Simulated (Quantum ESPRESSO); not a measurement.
# GaAs (F-43m): thermal conductivity from displaced supercells, part 2 of 4

Wanted: κ(T) of GaAs with its sensitivity to mesh, solver and scattering.

Experimental results on record:
- thermal conductivity 45 W/m/K near room temperature (given in “Combining the AFLOW GIBBS and Elastic Libraries to efficiently and robustly screen thermo-mechanical properties of solids”, 2017, arXiv:1611.05714)

Quantum ESPRESSO 7.5; DFT LDA, scalar-relativistic, plane waves, GBRV ultrasoft pseudopotentials.

So far. Step 2 (A first coarse run): The start is under -2.4 GPa at this level and looks like an insulator or semiconductor on this mesh.

### Step 3. Relaxation

The vibrations must be taken about the equilibrium of this functional, not about the starting cell, so the structure is relaxed.

The input, relax.in:

```
 &control
    calculation='vc-relax',
    prefix='x',
    outdir='./tmp',
    pseudo_dir='./pseudo',
    tprnfor=.true.,
    tstress=.true.,
    forc_conv_thr=2.0d-05,
    etot_conv_thr=1.0d-07,
    nstep=40,
 /
 &system
    ibrav=0,
    nat=2,
    ntyp=2,
    ecutwfc=45.0,
    ecutrho=270.0,
    occupations='smearing',
    smearing='gaussian',
    degauss=0.002,
 /
 &electrons
    conv_thr=1.0d-11,
    mixing_beta=0.7,
    electron_maxstep=100,
 /
 &ions
 /
 &cell
    press_conv_thr=0.1,
 /
ATOMIC_SPECIES
 Ga     69.7230  Ga.upf
 As     74.9216  As.upf
CELL_PARAMETERS angstrom
     0.000000000    2.826850000    2.826850000
     2.826850000    0.000000000    2.826850000
     2.826850000    2.826850000    0.000000000
ATOMIC_POSITIONS crystal
 Ga     0.000000000   0.000000000   0.000000000
 As     0.250000000   0.250000000   0.250000000
K_POINTS automatic
 12 12 12 0 0 0
```

Started as:

```
$ OMP_NUM_THREADS=1 mpirun -n 8 pw.x -nk 8 -in relax.in > relax.out
```

What it wrote:

```text
[banner, memory and clock lines left out]
Program PWSCF v.7.5

     Message from routine setup:
     using ibrav=0 with symmetry is DISCOURAGED, use correct ibrav instead

     G-vector sticks info

     bravais-lattice index     =            0
     lattice parameter (alat)  =       7.5547  a.u.
     unit-cell volume          =     304.8842 (a.u.)^3
     number of atoms/cell      =            2
     number of atomic types    =            2
     number of electrons       =        24.00
     number of Kohn-Sham states=           16
     kinetic-energy cutoff     =      45.0000  Ry
     charge density cutoff     =     270.0000  Ry
     scf convergence threshold =      1.0E-11
     mixing beta               =       0.7000
     number of iterations used =            8  plain     mixing
     energy convergence thresh.=      1.0E-07
     force convergence thresh. =      2.0E-05
     press convergence thresh. =      1.0E-01
     Exchange-correlation= SLA  PZ   NOGX NOGC
                           (   1   1   0   0   0   0   0)
     nstep                     =           40

     celldm(1)=   7.554690  celldm(2)=   0.000000  celldm(3)=   0.000000
     celldm(4)=   0.000000  celldm(5)=   0.000000  celldm(6)=   0.000000

     crystal axes: (cart. coord. in units of alat)
               a(1) = (   0.000000   0.707107   0.707107 )
               a(2) = (   0.707107   0.000000   0.707107 )
               a(3) = (   0.707107   0.707107   0.000000 )

     reciprocal axes: (cart. coord. in units 2 pi/alat)
               b(1) = ( -0.707107  0.707107  0.707107 )
               b(2) = (  0.707107 -0.707107  0.707107 )
               b(3) = (  0.707107  0.707107 -0.707107 )

     PseudoPot. # 1 for Ga read from file:
     ./pseudo/Ga.upf
     Pseudo is Ultrasoft + core correction, Zval = 19.0
     Using radial grid of  871 points,  6 beta functions with:
                l(1) =   0
                l(2) =   0
                l(3) =   1
                l(4) =   1
                l(5) =   2
                l(6) =   2
     Q(r) pseudized with  8 coefficients,  rinner =    1.250   1.250   1.250
                                                       1.250   1.250

     PseudoPot. # 2 for As read from file:
     ./pseudo/As.upf
     Pseudo is Ultrasoft + core correction, Zval =  5.0
     Using radial grid of  875 points,  6 beta functions with:
                l(1) =   0
                l(2) =   0
                l(3) =   1
                l(4) =   1
                l(5) =   2
                l(6) =   2
     Q(r) pseudized with  8 coefficients,  rinner =    1.300   1.300   1.300
                                                       1.300   1.300

     atomic species   valence    mass     pseudopotential
     Ga               19.00    69.72300     Ga( 1.00)
     As                5.00    74.92160     As( 1.00)

     24 Sym. Ops. (no inversion) found

   Cartesian axes

     site n.     atom                  positions (alat units)
         1        Ga     tau(   1) = (   0.0000000   0.0000000   0.0000000  )
         2        As     tau(   2) = (   0.3535534   0.3535534   0.3535534  )

     number of k points=    72  Gaussian smearing, width (Ry)=  0.0020
                       cart. coord. in units 2pi/alat
        k(    1) = (   0.0000000   0.0000000   0.0000000), wk =   0.0011574
        k(    2) = (   0.0589256   0.0589256  -0.0589256), wk =   0.0092593
        k(    3) = (   0.1178511   0.1178511  -0.1178511), wk =   0.0092593
        k(    4) = (   0.1767767   0.1767767  -0.1767767), wk =   0.0092593
        k(    5) = (   0.2357023   0.2357023  -0.2357023), wk =   0.0092593
        k(    6) = (   0.2946278   0.2946278  -0.2946278), wk =   0.0092593
        k(    7) = (  -0.3535534  -0.3535534   0.3535534), wk =   0.0046296
        k(    8) = (   0.1178511   0.0000000  -0.0000000), wk =   0.0069444
        k(    9) = (   0.1767767   0.0589256  -0.0589256), wk =   0.0277778
        k(   10) = (   0.2357023   0.1178511  -0.1178511), wk =   0.0277778
        k(   11) = (   0.2946278   0.1767767  -0.1767767), wk =   0.0277778
        k(   12) = (   0.3535534   0.2357023  -0.2357023), wk =   0.0277778
        k(   13) = (  -0.2946278  -0.4124790   0.4124790), wk =   0.0277778
        k(   14) = (  -0.2357023  -0.3535534   0.3535534), wk =   0.0277778
        k(   15) = (  -0.1767767  -0.2946278   0.2946278), wk =   0.0277778
        k(   16) = (  -0.1178511  -0.2357023   0.2357023), wk =   0.0277778
[...]
Dense  grid:    22995 G-vectors     FFT dimensions: (  40,  40,  40)

     Smooth grid:    12387 G-vectors     FFT dimensions: (  36,  36,  36)

     Initial potential from superposition of free atoms

     starting charge      22.9998, renormalised to      24.0000
     Starting wfcs are   16 randomized atomic wfcs

     per-process dynamical memory:    31.7 Mb

     Self-consistent Calculation

     iteration #  1     ecut=    45.00 Ry     beta= 0.70
     Davidson diagonalization with overlap
     ethr =  1.00E-02,  avg # of iterations =  4.1

     total energy              =    -450.35266660 Ry
     estimated scf accuracy    <       6.78547658 Ry

     iteration #  2     ecut=    45.00 Ry     beta= 0.70
     Davidson diagonalization with overlap
     ethr =  1.00E-02,  avg # of iterations =  3.0

     total energy              =    -454.04533740 Ry
     estimated scf accuracy    <       6.88166107 Ry

     iteration #  3     ecut=    45.00 Ry     beta= 0.70
     Davidson diagonalization with overlap
     ethr =  1.00E-02,  avg # of iterations =  2.0

     total energy              =    -454.85710853 Ry
     estimated scf accuracy    <       0.42667925 Ry

     iteration #  4     ecut=    45.00 Ry     beta= 0.70
     Davidson diagonalization with overlap
     ethr =  1.78E-03,  avg # of iterations =  1.0

     total energy              =    -454.80222050 Ry
     estimated scf accuracy    <       0.13854374 Ry

     iteration #  5     ecut=    45.00 Ry     beta= 0.70
     Davidson diagonalization with overlap
     ethr =  5.77E-04,  avg # of iterations =  2.0

     total energy              =    -454.82483385 Ry
     estimated scf accuracy    <       0.00289737 Ry

     iteration #  6     ecut=    45.00 Ry     beta= 0.70
     Davidson diagonalization with overlap
     ethr =  1.21E-05,  avg # of iterations =  4.9

     total energy              =    -454.82597952 Ry
     estimated scf accuracy    <       0.00005181 Ry

     iteration #  7     ecut=    45.00 Ry     beta= 0.70
     Davidson diagonalization with overlap
     ethr =  2.16E-07,  avg # of iterations =  5.1

[...]
1.300   1.300

     atomic species   valence    mass     pseudopotential
     Ga               19.00    69.72300     Ga( 1.00)
     As                5.00    74.92160     As( 1.00)

     24 Sym. Ops. (no inversion) found

   Cartesian axes

     site n.     atom                  positions (alat units)
         1        Ga     tau(   1) = (  -0.0000000   0.0000000   0.0000000  )
         2        As     tau(   2) = (   0.3504241   0.3504241   0.3504241  )

     number of k points=    72  Gaussian smearing, width (Ry)=  0.0020
                       cart. coord. in units 2pi/alat
[...]
k(   65) = (  -0.2378071  -0.4756142   0.7134213), wk =   0.0277778
        k(   66) = (  -0.1783553  -0.4161624   0.6539695), wk =   0.0555556
        k(   67) = (  -0.1189035  -0.3567106   0.5945177), wk =   0.0277778
        k(   68) = (  -0.1189035  -0.4756142   0.7134213), wk =   0.0277778
        k(   69) = (  -0.0594518  -0.4161624   0.6539695), wk =   0.0555556
        k(   70) = (  -0.0000000  -0.3567106   0.5945177), wk =   0.0277778
        k(   71) = (  -0.7134213   0.2378071   0.0000000), wk =   0.0138889
        k(   72) = (  -0.7134213   0.3567106   0.0000000), wk =   0.0069444

     Dense  grid:    22219 G-vectors     FFT dimensions: (  40,  40,  40)

     Smooth grid:    12039 G-vectors     FFT dimensions: (  32,  32,  32)

     Initial potential from superposition of free atoms

     starting charge      22.9998, renormalised to      24.0000
     Starting wfcs are   16 randomized atomic wfcs

     per-process dynamical memory:    37.7 Mb

     Self-consistent Calculation

[...]
total energy              =    -454.82633489 Ry
[...]
iteration #  9     ecut=    45.00 Ry     beta= 0.70
     Davidson diagonalization with overlap
     ethr =  6.72E-09,  avg # of iterations =  3.0

     total energy              =    -454.82633570 Ry
     estimated scf accuracy    <       0.00000062 Ry

     iteration # 10     ecut=    45.00 Ry     beta= 0.70
     Davidson diagonalization with overlap
     ethr =  2.58E-09,  avg # of iterations =  2.0

     total energy              =    -454.82633576 Ry
     estimated scf accuracy    <       0.00000004 Ry

     iteration # 11     ecut=    45.00 Ry     beta= 0.70
     Davidson diagonalization with overlap
     ethr =  1.59E-10,  avg # of iterations =  3.8

     total energy              =    -454.82633578 Ry
     estimated scf accuracy    <          3.4E-10 Ry

     iteration # 12     ecut=    45.00 Ry     beta= 0.70
     Davidson diagonalization with overlap
     ethr =  1.43E-12,  avg # of iterations =  5.9

     total energy              =    -454.82633579 Ry
     estimated scf accuracy    <          1.4E-10 Ry

     iteration # 13     ecut=    45.00 Ry     beta= 0.70
     Davidson diagonalization with overlap
     ethr =  5.99E-13,  avg # of iterations =  2.1

     total energy              =    -454.82633579 Ry
     estimated scf accuracy    <          2.8E-11 Ry

     iteration # 14     ecut=    45.00 Ry     beta= 0.70
     Davidson diagonalization with overlap
     ethr =  1.16E-13,  avg # of iterations =  2.3

     total energy              =    -454.82633579 Ry
     estimated scf accuracy    <          2.2E-12 Ry

     iteration # 15     ecut=    45.00 Ry     beta= 0.70
     Davidson diagonalization with overlap
     ethr =  1.00E-13,  avg # of iterations =  2.0

     total energy              =    -454.82633579 Ry
     estimated scf accuracy    <          1.0E-12 Ry

     iteration # 16     ecut=    45.00 Ry     beta= 0.70
     Davidson diagonalization with overlap
     ethr =  1.00E-13,  avg # of iterations =  1.0

     End of self-consistent calculation

          k = 0.0000 0.0000 0.0000 (  1459 PWs)   bands (ev):

[...]
k = 0.3567 0.0000 0.0000 (  1491 PWs)   bands (ev):

[...]
k = 0.4162 0.0595-0.0595 (  1515 PWs)   bands (ev):

[...]
k = 0.4756 0.1189-0.1189 (  1505 PWs)   bands (ev):

[...]
k = 0.0000-0.3567 0.3567 (  1522 PWs)   bands (ev):

[...]
k = 0.4756 0.0000-0.0000 (  1527 PWs)   bands (ev):

[...]
k = 0.5351 0.0595-0.0595 (  1520 PWs)   bands (ev):

[...]
k = 0.5945 0.0000-0.0000 (  1524 PWs)   bands (ev):

[...]
k =-0.7134 0.0000 0.0000 (  1524 PWs)   bands (ev):

[...]
k = 0.2378 0.1189 0.0000 (  1502 PWs)   bands (ev):

[...]
k = 0.2973 0.1784-0.0595 (  1510 PWs)   bands (ev):

[...]
k = 0.3567 0.2378-0.1189 (  1517 PWs)   bands (ev):

[...]
k = 0.3567 0.1189 0.0000 (  1507 PWs)   bands (ev):

[...]
k = 0.4162 0.1784-0.0595 (  1516 PWs)   bands (ev):

[...]
k = 0.0000-0.2378 0.3567 (  1522 PWs)   bands (ev):

[...]
k = 0.4756 0.1189 0.0000 (  1522 PWs)   bands (ev):

[...]
k =-0.0595-0.5351 0.6540 (  1520 PWs)   bands (ev):

[...]
k =-0.0000-0.4756 0.5945 (  1520 PWs)   bands (ev):

[...]
k =-0.7134 0.1189-0.0000 (  1532 PWs)   bands (ev):

[...]
k =-0.2378-0.4756 0.7134 (  1508 PWs)   bands (ev):

[...]
k =-0.1784-0.4162 0.6540 (  1519 PWs)   bands (ev):

[...]
k =-0.1189-0.3567 0.5945 (  1518 PWs)   bands (ev):

[...]
k =-0.1189-0.4756 0.7134 (  1523 PWs)   bands (ev):

[...]
k =-0.0595-0.4162 0.6540 (  1516 PWs)   bands (ev):

   -86.6745 -86.6744 -86.6743  -7.6794  -7.5360  -7.5227  -7.4965  -7.4781
    -3.0607   0.5438   3.4789   4.2405  10.8345  12.0236  13.0044  14.4109

          k =-0.0000-0.3567 0.5945 (  1519 PWs)   bands (ev):

   -86.6745 -86.6745 -86.6743  -7.6768  -7.5383  -7.5243  -7.4944  -7.4795
    -3.1320   0.6232   3.3634   4.4510  11.0655  12.3791  12.6445  14.2987

          k =-0.7134 0.2378 0.0000 (  1522 PWs)   bands (ev):

   -86.6747 -86.6745 -86.6742  -7.6838  -7.5310  -7.5208  -7.5004  -7.4755
    -2.9959   0.4424   3.8279   3.9672  10.4915  10.7224  14.4521  14.7413

          k =-0.7134 0.3567 0.0000 (  1540 PWs)   bands (ev):

   -86.6747 -86.6747 -86.6746  -7.6800  -7.5364  -7.5215  -7.4959  -7.4790
    -2.9794   0.4960   3.6279   3.8159  11.9651  11.9772  12.7153  13.2814

     the Fermi energy is     7.6412 ev

!    total energy              =    -454.82633579 Ry
     estimated scf accuracy    <          1.3E-14 Ry
     smearing contrib. (-TS)   =      -0.00000000 Ry
     internal energy E=F+TS    =    -454.82633579 Ry

     The total energy is F=E-TS. E is the sum of the following terms:
     one-electron contribution =    -404.51989930 Ry
     hartree contribution      =     210.11791678 Ry
     xc contribution           =     -78.91000341 Ry
     ewald contribution        =    -181.51434986 Ry

     convergence has been achieved in  16 iterations

     Forces acting on atoms (cartesian axes, Ry/au):

     atom    1 type  1   force =     0.00000000    0.00000000    0.00000000
     atom    2 type  2   force =    -0.00000000   -0.00000000    0.00000000

     Total force =     0.000000     Total SCF correction =     0.000000

     Computing stress (Cartesian axis) and pressure

          total   stress  (Ry/bohr**3)                   (kbar)     P=       -0.37
  -0.00000251  -0.00000000  -0.00000000           -0.37       -0.00       -0.00
   0.00000000  -0.00000251  -0.00000000            0.00       -0.37       -0.00
  -0.00000000  -0.00000000  -0.00000251           -0.00       -0.00       -0.37

     XML data file, charge density, pseudopotentials, collected wavefunctions
```

Wall time 27 s (8 MPI ranks of Arm Neoverse V2, shared host).

Relaxation path:

| step | energy less that of the first step (eV) | largest force (eV/Å) | volume (Å³) |
| --- | --- | --- | --- |
| 1 | 0.0000 | 0.0000 | 45.18 |
| 2 | -0.0044 | 0.0000 | 44.74 |
| 3 | -0.0071 | 0.0000 | 44.07 |
| 4 | -0.0072 | 0.0000 | 43.99 |
| 5 | -0.0072 | 0.0000 | 43.99 |
| 6 | -0.0042 | 0.0000 | 43.99 |

| conventional cell, symmetrised | before | after | change |
| --- | --- | --- | --- |
| a (Å) | 5.654 | 5.604 | -0.9 % |
| b (Å) | 5.654 | 5.604 | -0.9 % |
| c (Å) | 5.654 | 5.604 | -0.9 % |
| volume (Å³/atom) | 22.59 | 22.00 | -2.6 % |

Final coordinates:

```xyz
2
Lattice="0.0000 2.8018 2.8018 2.8018 0.0000 2.8018 2.8018 2.8018 0.0000" Properties=species:S:1:pos:R:3 pbc="T T T"
Ga    0.0000    0.0000    0.0000
As    1.4009    1.4009    1.4009
```

This step gave:

```
volume per atom   : 22.00 Å³
pressure          : -0.037 GPa
gap on the k-mesh : 0.4904 eV
```

After the last step pw.x solved the final cell once more on a basis chosen for it, which moves the energy without moving the atoms.

(Part 2 of 4 ends here.)

[Logs are printed without paths, hosts, clocks, repeated set-up lines and the standing remarks that a program may print on its own settings, such as how far it seeks lower states.]

[Hosts, paths, dates, database ids (printed as entryN), source tags and the programs' standing remarks are cut or masked in the printed files.]

[A step with changed settings may run another functional than the one named; its input shows which.]

[Of the runs on displaced cells, only some may be shown.]
